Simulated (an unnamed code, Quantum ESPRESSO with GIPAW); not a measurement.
# C_Q, η_Q and the second-order shift of 17O in CH2O2

A plane-wave PAW calculation (PBEsol, the unnamed code) gives this electric field gradient, in 10²¹ V/m² and Cartesian axes, at one O site of CH2O2 (atom 1; hydroxyl; site symmetry 1):

```
      9.5740        4.0337       -4.5137
      4.0337       -4.6480       -1.7292
     -4.5137       -1.7292       -4.9261
```

17O has spin 5/2, Q = -0.02558 barn and |γ|/2π = 5.7742 MHz/T. The cell is the Pna2_1 form of a database entry, atoms relaxed, static and at 0 K. The PAW files were made for PBE.

**Task.** Find C_Q, η_Q and ν_Q, and the shift and width of the central transition under fast MAS at 11.7 T and 16.4 T.

1. The tensor is symmetric and traceless. Its eigenvalues, ordered by size, are V_xx = -5.4242, V_yy = -6.5795 and V_zz = 12.0037.

2. η_Q = (V_xx − V_yy)/V_zz = 0.096.

3. C_Q = eQV_zz/h. One unit of 10²¹ V/m² with one barn gives 24.18 MHz, so C_Q = 24.18 × −0.02558 × 12.0037 = -7.425 MHz. A spectrum shows its size, not its sign.

4. ν_Q = 3C_Q/[2I(2I−1)] = 1.114 MHz in size, and P_Q = |C_Q|√(1 + η²/3) = 7.436 MHz.

5. The resonances lie at ν0 = 67.56 and 94.70 MHz, so ν_Q/ν0 is 0.016 at most and second order holds. The centre of gravity moves by δ_Q = −(3/40)(P_Q/ν0)² F × 10⁶ ppm, with F = [I(I+1) − 3/4]/[I²(2I−1)²] = 0.08: -72.7 ppm at 11.7 T and -37.0 ppm at 16.4 T.

6. Summing the second-order term over orientations gives a full width of 160 ppm (11 kHz) and 81.6 ppm (7.7 kHz). In ppm both fall as 1/B²: (11.7/16.4)² = 0.509. The spinning rate must pass the static width for this shape to show cleanly.

Cost of the run (unnamed code, SCF and fields at the nuclei, PBEsol, H2CO2, 20 atoms, k-mesh 2×5×3, cutoff 420 eV): 3.5 s of wall time on 4 threads of Arm Neoverse V2, shared host.

[Banner, clock, file and message-heading lines were taken out of the pw.x and gipaw.x logs.]

[Logs are printed without paths, hosts, clocks, repeated set-up lines and the standing remarks that a program may print on its own settings, such as how far it seeks lower states.]

[Hosts, paths, dates, database ids (printed as entryN), source tags and the programs' standing remarks are cut or masked in the printed files.]

[This study's Quantum ESPRESSO runs used a patched development version (8.0dev).]
